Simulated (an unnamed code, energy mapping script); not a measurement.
# Spin model of EuP from collinear orders

Wanted: the magnetic order of EuP, its couplings and an estimate of its ordering temperature, by PBE+U (6 eV).

Method: PBE with U = 6 eV on Eu f, ortho-atomic projectors; plane waves, U on orthogonalised atomic orbitals unless named otherwise, collinear spin, no spin–orbit coupling, in the unnamed code.

## Step 1: The structure

Symmetry: Fm-3m, No. 225, cubic system. The conventional cell has a = 5.916 Å, b = 5.916 Å, c = 5.916 Å, α = 90.00°, β = 90.00°, γ = 90.00°. Eu has 6 P at 2.96 Å nearest. Nearest to P lie 6 Eu at 2.96 Å. Farther neighbours are not listed.

The cell comes from a database of computed structures, and need not be the one that the compound takes in experiment.

A Hubbard U penalises fractional filling of the shell. It raises the cost of virtual hops to the neighbours, so couplings that rest on such hops usually weaken.

## Step 2: Probe run

One run in the crystal's own cell, under PBE with U = 5.4 eV on Eu f, ortho-atomic projectors, shows which elements keep a moment. Transition or f elements with 0.3 μB or more enter the spin model; moments induced on other atoms do not.

The input, input.yaml:

```yaml
crystal:
  lattice:
    - [0.0, 2.958073339, 2.958073339]
    - [2.958073339, 0.0, 2.958073339]
    - [2.958073339, 2.958073339, 0.0]
  atoms:
    - { symbol: Eu, position: [0.0, 0.0, 0.0], spin: 7.0 }
    - { symbol: P, position: [0.5, 0.5, 0.5] }
magnetization:
  spin_polarized: true
kpoints:
  mp_grid: { grid: [11, 11, 11] }
hamiltonian:
  xc: pbe
  hubbard:
    sites: [{ species: Eu, l: f, u_eff: 5.4 }]
    projectors: ortho-atomic
scf:
  occupations: { method: fermi_dirac, width: 0.1 }
output:
  eigenvalues: true
```

The run is started by

```console
$ dft run input.yaml --threads 4 --pin off --max-ram 8192MiB --backend cpu --events-out ev --progress --plain --runs-dir out
```

Numbers of over 12 decimals in the logs are rounded to 6 here.

Output:

```text
Engine: dft, aarch64-unknown-linux-gnu
Pseudopotentials: kind: paw
Pseudopotential: Eu, paw, valence charge 17, recommended cutoff 420 eV (normal), Eu.paw
Pseudopotential: P, paw, valence charge 5, recommended cutoff 420 eV (normal), P.paw
Functional definition: PBE
  parameter kappa = 0.804
  parameter beta = 0.066725
  exchange = pbe_x(kappa = kappa, mu = beta*pi^2/3)
  correlation = pbe_c(beta = beta)
Crystal: 2 atoms, lattice volume = 51.767 Å³
Basis set: ecut = 420 eV, 965 PW (Γ)
Bands: 21, of which v1, the nominal top of the filled ones, is band 11 counted from 1 (10 counted from 0)
Symmetry: 48 space group operations
Space group: Fm-3m (ITA 225), of the structure as read, at distance tolerance 3.7e-5 Å
Magnetic group: BNS 225.116 (UNI 1618), of the structure as read, at distance tolerance 3.7e-5 Å
k-points: 56 of 1331
Non-local potential: Eu, projectors of the file, l = 0: 3, l = 1: 2, l = 2: 2, l = 3: 3
Non-local potential: P, projectors of the file, l = 0: 2, l = 1: 2, l = 2: 2
PAW form: soft (Blöchl's): semilocal exchange-correlation on the pseudo side does not see the compensation charge
PAW one-centre angular grid: Eu, 590 points (default); XC on 64 Gauss nodes
PAW one-centre angular grid: P, 110 points (default); XC on 64 Gauss nodes
Initial density: superposition of atomic densities (chi_scale 0.1, normalization cell)
Initial wavefunctions: pseudopotential atomic-orbital guess
Functional: x = pbe(κ = 0.804, μ = 0.219515), c = pbe(β = 0.066725)
SCF iter   1: F=—  HF=-9522.862117 eV  |F-HF|=—  |Δ(HF+E_count)|=         —  Δρ=3.83e-2 (↑3.83e-2 ↓3.32e-2)  dr2=8.94e-1  dr2_m=4.01e-1  M=6.516 μB ∫|m|=6.816 μB  β_m=0.30  ethr=3.10e-3  ⟨swp⟩=5.9  Hψ=12144  notcnv=0  defer=21
preconditioner: auto → Kerker (q_TF=auto, 2.366 Å⁻¹)  [metal: Δε(μ)=0.015 eV  Ē_g=13.728 eV  σ=0.100 eV  W_gap=0.04  n_scr=14 (ndim 8)  ℏωp=23.1 eV  f_vac=0.000  D(μ)=1.39/eV (n_scr^D=14)]
spin=Collinear: Kerker preconditioning applied to the charge; magnetization (m = ρ↑ − ρ↓) channel mixes plain (no charge-response kernel on spin).
SCF iter   2: F=—  HF=-9522.933835 eV  |F-HF|=—  |Δ(HF+E_count)|=   7.17e-2  Δρ=2.56e-2 (↑2.56e-2 ↓2.31e-2)  dr2=4.26e-1  dr2_m=1.91e-1  M=6.532 μB ∫|m|=6.856 μB  β_m=0.56  ethr=3.10e-3  ⟨swp⟩=2.5  Hψ=4840  notcnv=0
SCF iter   3: F=—  HF=-9523.508851 eV  |F-HF|=—  |Δ(HF+E_count)|=   5.75e-1  Δρ=1.46e-2 (↑1.46e-2 ↓5.02e-3)  dr2=1.63e-1  dr2_m=2.28e-2  M=6.634 μB ∫|m|=6.998 μB  β_m=0.59  ethr=1.93e-3  ⟨swp⟩=3.1  Hψ=4878  notcnv=0  defer=1
SCF iter   4: F=—  HF=-9523.598698 eV  |F-HF|=—  |Δ(HF+E_count)|=   8.98e-2  Δρ=5.74e-3 (↑5.74e-3 ↓2.40e-3)  dr2=4.27e-2  dr2_m=2.86e-3  M=6.652 μB ∫|m|=7.040 μB  β_m=0.79  ethr=7.40e-4  ⟨swp⟩=2.9  Hψ=5012  notcnv=0
[...]
SCF iter   5: F=—  HF=-9523.615385 eV  |F-HF|=—  |Δ(HF+E_count)|=   8.27e-5  Δρ=2.01e-3 (↑2.01e-3 ↓2.88e-4)  dr2=1.86e-3  dr2_m=5.04e-4  M=6.562 μB ∫|m|=7.001 μB  β_m=0.78  ethr=3.56e-7  ⟨swp⟩=2.7  Hψ=4495  notcnv=0  defer=69  recentre
SCF iter   6: F=—  HF=-9523.615306 eV  |F-HF|=—  |Δ(HF+E_count)|=   7.94e-5  Δρ=1.82e-4 (↑1.82e-4 ↓1.69e-4)  dr2=9.65e-5  dr2_m=4.98e-6  M=6.574 μB ∫|m|=7.009 μB  β_m=0.66  ethr=3.56e-7  ⟨swp⟩=2.3  Hψ=3636  notcnv=0  defer=69
SCF iter   7: F=—  HF=-9523.615248 eV  |F-HF|=—  |Δ(HF+E_count)|=   5.73e-5  Δρ=1.49e-4 (↑1.49e-4 ↓3.95e-5)  dr2=2.59e-5  dr2_m=2.14e-6  M=6.573 μB ∫|m|=7.009 μB  β_m=0.83  ethr=3.56e-7  ⟨swp⟩=2.0  Hψ=2886  notcnv=0  defer=69
SCF iter   8: F=—  HF=-9523.615244 eV  |F-HF|=—  |Δ(HF+E_count)|=   4.14e-6  Δρ=1.23e-5 (↑1.23e-5 ↓4.03e-6)  dr2=1.59e-7  dr2_m=1.38e-8  M=6.572 μB ∫|m|=7.008 μB  β_m=0.92  ethr=1.18e-7  ⟨swp⟩=1.2  Hψ=2455  notcnv=0  defer=69
SCF iter   9: F=-9523.615244 eV  HF=-9523.615244 eV  |F-HF|=3.00e-10  |Δ(HF+E_count)|=   2.35e-8  Δρ=1.79e-6 (↑1.20e-6 ↓1.79e-6)  dr2=5.14e-9  dr2_m=3.02e-10  M=6.572 μB ∫|m|=7.008 μB  ethr=4.55e-10  ⟨swp⟩=7.0  Hψ=9376  notcnv=0
SCF 1 converged in 9 iterations: F = -9523.615244 eV  dr2 = 5.14e-9
[...]
SCF converged after 25 iterations (16 of them in the search for the orbital order of the open f shells)
Magnetization: 6.5716 μB (14.2858 up, 7.7142 down)
Absolute magnetization: 7.0080 μB (∫|ρ↑−ρ↓|, with the PAW one-centre terms)
Spin contamination: 0.2854 ħ² per cell (⟨S²⟩ above its minimum at these occupations)
Per-site moments (μB) at R_I (Å): [(6.676546, 1.220205), (-0.197441, 1.220205)]
Free energy (F): -9523.615244 eV
Harris-Foulkes:  -9523.615244 eV  (|F-HF|=3.00e-10)
Internal energy: -9523.545193 eV  (E = F + TS)
E sigma→0 (E₀):  -9523.580218 eV
Entropy (-TS):   -0.070051 eV (-35.026 meV/atom)
Fermi energy:    8.715039 eV
--- Per-component energies (eV) ---
  E_band       = -15.709874
  E_kinetic    = 424.954554
  E_local      = -2123.646896  (includes V_loc(G=0)·N_el)
  E_nonlocal   = 502.696718
  E_hartree    = 844.615238
  E_xc         = -240.591775
  E_vxc        = -266.018245  (∫ρ·V_xc dr)
  E_hubbard    = 0.581178  (on-site DFT+U / exact-exchange correction)
  E_vhub       = -17.200198  (the Hubbard potential's part of the band-sum identity)
  E_paw        = -6954.684445  (= ΣΔE_a)
  E_vpaw       = -225.725552  (= ΣTr[D̂ρ^β])
  E_aug_tail   = 0.000003  (compensation charges beyond the density's cutoff)
  E_ewald      = -1977.469768
  E_smearing   = -0.070051  (= −TS)
  E_closure    = -0.000000  (closes the sum)
  Σ components = -9523.615244   (vs F -9523.615244, Δ=0.00e0)
--- Band table (eV; the first three rows and the last of 112) ---
  k-point 0 ↑: bands = [... 7 lower, 7.5072, 7.5876, 7.7922, 7.7922, 7.7922, 10.3309, 10.3309, 10.3309, ... 6 higher]
  k-point 1 ↑: bands = [... 7 lower, 7.5121, 7.5931, 7.7806, 7.7806, 7.7926, 9.7523, 9.9509, 9.9509, ... 6 higher]
  k-point 2 ↑: bands = [... 7 lower, 7.5286, 7.6090, 7.7520, 7.7520, 7.7936, 8.8837, 9.3112, 9.3112, ... 6 higher]
  k-point 55 ↓: bands = [... 7 lower, 8.0141, 12.7562, 13.5432, 14.8914, 16.0337, 16.5322, 17.4736, 17.4975, ... 6 higher]
Occupation matrices written to <dir>
```

Run time: 41 s. Hardware: 4 threads of Arm Neoverse V1, shared host; peak memory 0.55 GiB; 1.8 min of CPU time.

In the SCF lines HF is the Harris–Foulkes energy and dr2 the Hartree energy of the density residual, in eV; the loop may stop once dr2 is under the threshold and the program's other checks hold. Hψ counts applications of the Hamiltonian.

Spin moment in the sphere by atom:

```csv
atom,spin moment in the sphere (μB)
Eu1,6.68
P2,-0.20
```

The run ends ferromagnetic; Eu carries the moments.

## Step 3: A run to fix the orbital filling

A corrected shell can settle in several orbital fillings. One parallel run, with an occupation width a fifth wider than the orders use, therefore is to supply the occupation matrices. All orders start from them.

input.yaml, the sections that differ from step 2:

```yaml
hamiltonian:
  xc: pbe
  hubbard:
    sites: [{ species: Eu, l: f, u_eff: 6.0 }]
    projectors: ortho-atomic
scf:
  occupations: { method: fermi_dirac, width: 0.12 }
# crystal, magnetization, kpoints, output: as in step 2
```

Output:

```text
[...]
Crystal: 2 atoms, lattice volume = 51.767 Å³
Basis set: ecut = 420 eV, 965 PW (Γ)
Bands: 21, of which v1, the nominal top of the filled ones, is band 11 counted from 1 (10 counted from 0)
Symmetry: 48 space group operations
[...]
k-points: 56 of 1331
[...]
SCF iter   1: F=—  HF=-9522.721339 eV  |F-HF|=—  |Δ(HF+E_count)|=         —  Δρ=4.07e-2 (↑4.07e-2 ↓3.30e-2)  dr2=9.80e-1  dr2_m=4.12e-1  M=6.563 μB ∫|m|=6.843 μB  β_m=0.30  ethr=3.10e-3  ⟨swp⟩=5.7  Hψ=12077  notcnv=0  defer=17
[...]
SCF iter  10: F=-9523.569351 eV  HF=-9523.569351 eV  |F-HF|=5.09e-11  |Δ(HF+E_count)|=  9.93e-10  Δρ=7.13e-7 (↑7.13e-7 ↓3.73e-7)  dr2=5.26e-10  dr2_m=6.74e-11  M=6.617 μB ∫|m|=7.027 μB  ethr=6.67e-11  ⟨swp⟩=1.1  Hψ=6418  notcnv=0
SCF 1 converged in 10 iterations: F = -9523.569351 eV  dr2 = 5.26e-10
[...]
SCF converged after 27 iterations (17 of them in the search for the orbital order of the open f shells)
an eigenvalue changed by more than its tolerance at an iteration that met the thresholds in force, so the SCF went on 1 time: the last check found none over its tolerance
Magnetization: 6.6167 μB (14.3083 up, 7.6917 down)
Absolute magnetization: 7.0265 μB (∫|ρ↑−ρ↓|, with the PAW one-centre terms)
[...]
Per-site moments (μB) at R_I (Å): [(6.701986, 1.220205), (-0.186956, 1.220205)]
Free energy (F): -9523.569351 eV
[...]
Internal energy: -9523.469431 eV  (E = F + TS)
E sigma→0 (E₀):  -9523.519391 eV
Entropy (-TS):   -0.099920 eV (-49.960 meV/atom)
Fermi energy:    8.699611 eV
[...]
--- Band table (eV; the first three rows and the last of 112) ---
  k-point 0 ↑: bands = [... 7 lower, 7.3723, 7.4500, 7.6643, 7.6643, 7.6643, 10.2991, 10.2991, 10.2991, ... 6 higher]
  k-point 1 ↑: bands = [... 7 lower, 7.3792, 7.4559, 7.6525, 7.6525, 7.6646, 9.7213, 9.9226, 9.9226, ... 6 higher]
  k-point 2 ↑: bands = [... 7 lower, 7.4023, 7.4724, 7.6233, 7.6233, 7.6657, 8.8328, 9.2799, 9.2799, ... 6 higher]
  k-point 55 ↓: bands = [... 7 lower, 8.0130, 12.7781, 13.5707, 14.9196, 16.0929, 16.5890, 17.8814, 17.9307, ... 6 higher]
Occupation matrices written to <dir>
```

Elapsed: 32 s, on 4 threads; peak memory 0.52 GiB; 1.8 min of CPU time.

This step gave:

| Property | Result |
| --- | --- |
| final state | ferromagnetic |
| electrons in the corrected shells | 6.823 e |
| largest moment | 6.702 μB |

## Step 4: Parallel start in cell A (4 atoms)

The parallel order is the zero of energy for this cell and mesh.

The input, input.yaml:

```yaml
crystal:
  lattice:
    - [0.0, -2.958073339, -2.958073339]
    - [-2.958073339, 0.0, -2.958073339]
    - [2.958073339, 2.958073339, -5.916146678]
  atoms:
    - { symbol: Eu, position: [0.5, 0.5, 0.5], spin: 7.0 }
    - { symbol: Eu, position: [0.0, 0.0, 0.0], spin: 7.0 }
    - { symbol: P, position: [0.75, 0.75, 0.75] }
    - { symbol: P, position: [0.25, 0.25, 0.25] }
magnetization:
  spin_polarized: true
kpoints:
  mp_grid: { grid: [11, 11, 11] }
hamiltonian:
  xc: pbe
  hubbard:
    sites:
      - { species: Eu, l: f, u_eff: 6.0 }
      - { site: 0, l: f, u_eff: 6.0, starting_ns: [{ spin: up, occupation_matrix: eu1_major }, { spin: down, occupation_matrix: eu1_minor }] }
      - { site: 1, l: f, u_eff: 6.0, starting_ns: [{ spin: up, occupation_matrix: eu1_major }, { spin: down, occupation_matrix: eu1_minor }] }
    projectors: ortho-atomic
    occupation_matrices:
      eu1_major:
        matrix:
          - [0.953, 0.0, 0.0, 0.0, 0.0, 0.0, 0.0]
          - [0.0, 0.973, 0.0, 0.0, 0.0, 0.016, 0.0]
          - [0.0, 0.0, 0.973, 0.0, 0.0, 0.0, -0.016]
          - [0.0, 0.0, 0.0, 0.985, 0.0, 0.0, 0.0]
          - [0.0, 0.0, 0.0, 0.0, 0.995, 0.0, 0.0]
          - [0.0, 0.016, 0.0, 0.0, 0.0, 0.965, 0.0]
          - [0.0, 0.0, -0.016, 0.0, 0.0, 0.0, 0.965]
      eu1_minor:
        matrix:
          - [0.003, 0.0, 0.0, 0.0, 0.0, 0.0, 0.0]
          - [0.0, 0.002, 0.0, 0.0, 0.0, -0.001, 0.0]
          - [0.0, 0.0, 0.002, 0.0, 0.0, 0.0, 0.001]
          - [0.0, 0.0, 0.0, 0.001, 0.0, 0.0, 0.0]
          - [0.0, 0.0, 0.0, 0.0, 0.001, 0.0, 0.0]
          - [0.0, -0.001, 0.0, 0.0, 0.0, 0.002, 0.0]
          - [0.0, 0.0, 0.001, 0.0, 0.0, 0.0, 0.002]
scf:
  occupations: { method: fermi_dirac, width: 0.1 }
output:
  eigenvalues: true
  write_density: true
  write_potential: true
  elf: true
  volumetric_format: npy
```

Output:

```text
Warning: crystal.symmetry: narrowed to the stabiliser of the occupation matrices — unitary ops 24 → 8; lowered by the specified shells (site 0, l: f), (site 1, l: f); largest admitted image defect 3.1e-15, smallest excluded 5.1e-4 — at a rounding scale rather than a splitting's, so precision (not physics) most likely lowered the group: (i) a fixed point transcribed at too few decimals — re-emit the block at full precision (to 7 decimals or more, rounded to nearest) from a symmetrised source (a converged report's `n_mat` / `n_mat_spinor`) (of a frozen-density pass: in the run whose state it reads); [rest of the remark cut]
[...]
Crystal: 4 atoms, lattice volume = 103.535 Å³
Basis set: ecut = 420 eV, 1973 PW (Γ)
Bands: 35, of which v1, the nominal top of the filled ones, is band 22 counted from 1 (21 counted from 0)
Symmetry: 8 space group operations
k-points: 366 of 1331
[...]
Starting moments: Σ|m| = 14 μB on 2 of 4 sites
[...]
SCF iter   1: F=—  HF=-19042.896631 eV  |F-HF|=—  |Δ(HF+E_count)|=         —  Δρ=2.82e-1 (↑2.82e-1 ↓2.15e-1)  dr2=4.68e0  dr2_m=5.83e1  M=14.883 μB ∫|m|=14.883 μB  β_m=1.00  ethr=3.10e-3  ⟨swp⟩=6.5  Hψ=112473  notcnv=0  defer=11
[...]
SCF iter  11: F=—  HF=-19047.074585 eV  |F-HF|=—  |Δ(HF+E_count)|=   3.50e-2  Δρ=2.80e-4 (↑2.80e-4 ↓2.61e-4)  dr2=2.85e-5  dr2_m=5.95e-5  M=13.240 μB ∫|m|=14.044 μB  β_m=0.30  ethr=3.65e-6  ⟨swp⟩=2.5  Hψ=45218  notcnv=0  defer=1862
[...]
spin-set hold released at iteration 11 (site moments contracting): the magnetisation degrees of freedom join the quasi-Newton model from the next iteration; the mixer history was flushed
SCF iter  12: F=—  HF=-19047.091201 eV  |F-HF|=—  |Δ(HF+E_count)|=   1.66e-2  Δρ=5.07e-4 (↑5.07e-4 ↓3.14e-4)  dr2=5.45e-4  dr2_m=4.02e-5  M=13.247 μB ∫|m|=14.051 μB  β_m=0.65  ethr=6.48e-8  ⟨swp⟩=3.5  Hψ=58773  notcnv=0  defer=1860
[...]
SCF iter  18: F=-19047.108142 eV  HF=-19047.108142 eV  |F-HF|=2.85e-9  |Δ(HF+E_count)|=   1.44e-7  Δρ=2.66e-6 (↑2.56e-6 ↓2.66e-6)  dr2=7.67e-9  dr2_m=4.85e-9  M=13.226 μB ∫|m|=14.057 μB  ethr=2.01e-10  ⟨swp⟩=1.7  Hψ=75628  notcnv=0
SCF 1 converged in 18 iterations: F = -19047.108142 eV  dr2 = 7.67e-9
[...]
SCF converged after 18 iterations
[...]
Magnetization: 13.2256 μB (28.6128 up, 15.3872 down)
Absolute magnetization: 14.0568 μB (∫|ρ↑−ρ↓|, with the PAW one-centre terms)
[...]
Per-site moments (μB) at R_I (Å): [(6.702193, 1.220205), (6.702193, 1.220205), (-0.189364, 1.220205), (-0.189364, 1.220205)]
Free energy (F): -19047.108142 eV
[...]
Internal energy: -19046.970437 eV  (E = F + TS)
E sigma→0 (E₀):  -19047.039290 eV
Entropy (-TS):   -0.137705 eV (-34.426 meV/atom)
Fermi energy:    8.688340 eV
[...]
--- Specified on-site occupations, and those of the state reported ---
  electrons in the specified blocks: 13.6440 specified, 13.6485 found
  site 0 (l=f) ↑: largest change of an orbital's occupation 0.0009; electrons 6.8090 specified, 6.8125 found; spectral distance 0.0014
[...]
site 0 (l=f) ↓: largest change of an orbital's occupation 0.0009; electrons 0.0130 specified, 0.0117 found; spectral distance 0.0011
[...]
--- Band table (eV; the first three rows and the last of 732) ---
  k-point 0 ↑: bands = [... 18 lower, 7.6677, 7.6677, 7.6687, 7.6736, 7.7484, 7.7484, 7.8135, 7.8135, ... 9 higher]
  k-point 1 ↑: bands = [... 18 lower, 7.6647, 7.6647, 7.6688, 7.6735, 7.6775, 7.6775, 7.8360, 7.9092, ... 9 higher]
  k-point 2 ↑: bands = [... 18 lower, 7.6044, 7.6044, 7.6559, 7.6559, 7.6691, 7.6732, 7.8704, 8.0582, ... 9 higher]
  k-point 365 ↓: bands = [... 18 lower, 14.7473, 14.9822, 15.2048, 15.4901, 16.0286, 16.2060, 16.4563, 16.6204, ... 9 higher]
Occupation matrices written to <dir>
```

Elapsed: 2 min, on 4 threads; peak memory 2.2 GiB.

Spin moment in the sphere by atom:

```
atom  spin moment in the sphere (μB)
 Eu1                            6.70
 Eu2                            6.70
  P3                           -0.19
  P4                           -0.19
```

The run ends ferromagnetic.

Spin density in the ac plane at fractional y = 0.000, with atoms of Eu within 0.2 Å of it.

Values in e/Å³, 24 rows by 14 columns, each cell a mean:
```
11  7  2  0  0  0  0  0  0  0  0  0  2  6
 3  3  1  0  0  0  0  0  0  0  0  0  0  1
 0  0  0  0  0  0  0  0  0  0  0  0  0  0
 0  0  0  0  0  0  0  0  0  0  0  0  0  0
 0  0  0  0  0  0  0  0  0  0  0  0  0  0
 0  0  0  0  0  0  0  0  0  0  0  0  0  0
 0  0  0  0  0  0  0  0  0  0  0  0  0  0
 0  0  0  0  0  0  0  0  0  0  0  0  0  0
 0  0  0  0  0  0  0  0  0  0  0  0  0  0
 0  0  0  0  0  0  0  0  0  0  0  0  0  0
 0  0  0  0  0  0  0  0  0  0  0  0  0  0
 0  0  0  0  0  0  0  0  0  0  0  0  0  0
 0  0  0  0  0  0  0  0  0  0  0  0  0  0
 0  0  0  0  0  0  0  0  0  0  0  0  0  0
 0  0  0  0  0  0  0  0  0  0  0  0  0  0
 0  0  0  0  0  0  0  0  0  0  0  0  0  0
 0  0  0  0  0  0  0  0  0  0  0  0  0  0
 0  0  0  0  0  0  0  0  0  0  0  0  0  0
 0  0  0  0  0  0  0  0  0  0  0  0  0  0
 0  0  0  0  0  0  0  0  0  0  0  0  0  0
 0  0  0  0  0  0  0  0  0  0  0  0  0  0
 1  0  0  0  0  0  0  0  0  0  0  0  1  2
 7  3  0  0  0  0  0  0  0  0  0  0  3  7
15  8  1  0  0  0  0  0  0  0  0  0  4 11
```
Columns run along a (4.2 Å), rows up along c (7.2 Å). Atoms in or near the plane, at fractional coordinates: Eu at (0.00, 0.00).

ELF in the ac plane at fractional y = 0.000, with atoms of Eu within 0.2 Å of it. It is the smooth field of the valence electrons, not physical close to the nuclei.

Values, 24 rows by 14 columns, each cell a mean:
```
0.23 0.47 0.78 0.69 0.25 0.08 0.11 0.17 0.12 0.07 0.23 0.59 0.77 0.56
0.70 0.74 0.78 0.64 0.24 0.10 0.22 0.36 0.33 0.18 0.13 0.35 0.70 0.76
0.71 0.73 0.65 0.45 0.16 0.17 0.45 0.63 0.66 0.53 0.25 0.15 0.36 0.59
0.37 0.41 0.34 0.20 0.14 0.30 0.64 0.76 0.79 0.76 0.57 0.31 0.15 0.22
0.08 0.08 0.08 0.08 0.21 0.49 0.76 0.82 0.83 0.83 0.79 0.65 0.32 0.13
0.11 0.05 0.05 0.09 0.32 0.60 0.79 0.83 0.84 0.84 0.83 0.79 0.61 0.34
0.26 0.11 0.07 0.13 0.38 0.62 0.78 0.83 0.84 0.84 0.84 0.82 0.73 0.56
0.34 0.17 0.09 0.13 0.32 0.53 0.72 0.79 0.82 0.83 0.83 0.81 0.74 0.61
0.32 0.17 0.09 0.09 0.20 0.37 0.59 0.70 0.76 0.78 0.78 0.75 0.68 0.56
0.22 0.12 0.07 0.07 0.10 0.18 0.34 0.47 0.57 0.61 0.62 0.59 0.52 0.40
0.14 0.10 0.07 0.07 0.08 0.10 0.16 0.24 0.33 0.37 0.39 0.38 0.32 0.24
0.11 0.12 0.13 0.14 0.14 0.13 0.12 0.12 0.14 0.16 0.17 0.17 0.15 0.13
0.14 0.20 0.26 0.28 0.28 0.26 0.21 0.16 0.11 0.09 0.09 0.09 0.09 0.10
0.25 0.38 0.50 0.54 0.55 0.54 0.47 0.36 0.21 0.12 0.07 0.06 0.08 0.13
0.38 0.54 0.67 0.71 0.73 0.72 0.68 0.60 0.42 0.25 0.11 0.08 0.10 0.18
0.46 0.64 0.76 0.80 0.82 0.82 0.80 0.76 0.63 0.44 0.20 0.11 0.11 0.21
0.42 0.64 0.78 0.82 0.84 0.84 0.83 0.81 0.72 0.55 0.26 0.12 0.09 0.17
0.25 0.51 0.75 0.82 0.84 0.84 0.84 0.83 0.74 0.56 0.23 0.09 0.05 0.08
0.10 0.24 0.56 0.75 0.83 0.84 0.84 0.82 0.71 0.46 0.15 0.07 0.06 0.06
0.18 0.13 0.25 0.51 0.75 0.81 0.81 0.78 0.59 0.30 0.12 0.15 0.24 0.25
0.58 0.41 0.19 0.20 0.47 0.66 0.72 0.66 0.38 0.17 0.21 0.43 0.62 0.66
0.78 0.73 0.46 0.19 0.17 0.35 0.50 0.45 0.21 0.12 0.35 0.65 0.78 0.78
0.46 0.71 0.72 0.44 0.10 0.10 0.20 0.20 0.10 0.09 0.43 0.73 0.74 0.49
0.06 0.45 0.78 0.62 0.18 0.06 0.09 0.11 0.07 0.07 0.39 0.71 0.70 0.23
```
Columns run along a (4.2 Å), rows up along c (7.2 Å). Atoms in or near the plane, at fractional coordinates: Eu at (0.00, 0.00).

(Part 1 of 3 ends here.)

[Logs and program files are shortened in this print: banners, set-up blocks, solver, clock and traceback lines can be left out without a mark of their own.]

[Logs are printed without paths, hosts, clocks, repeated set-up lines and the standing remarks that a program may print on its own settings, such as how far it seeks lower states.]

[Hosts, paths, dates, database ids (printed as entryN), source tags and the programs' standing remarks are cut or masked in the printed files.]

[Where a cell is said to come from a database of computed structures, the database is the Materials Project.]
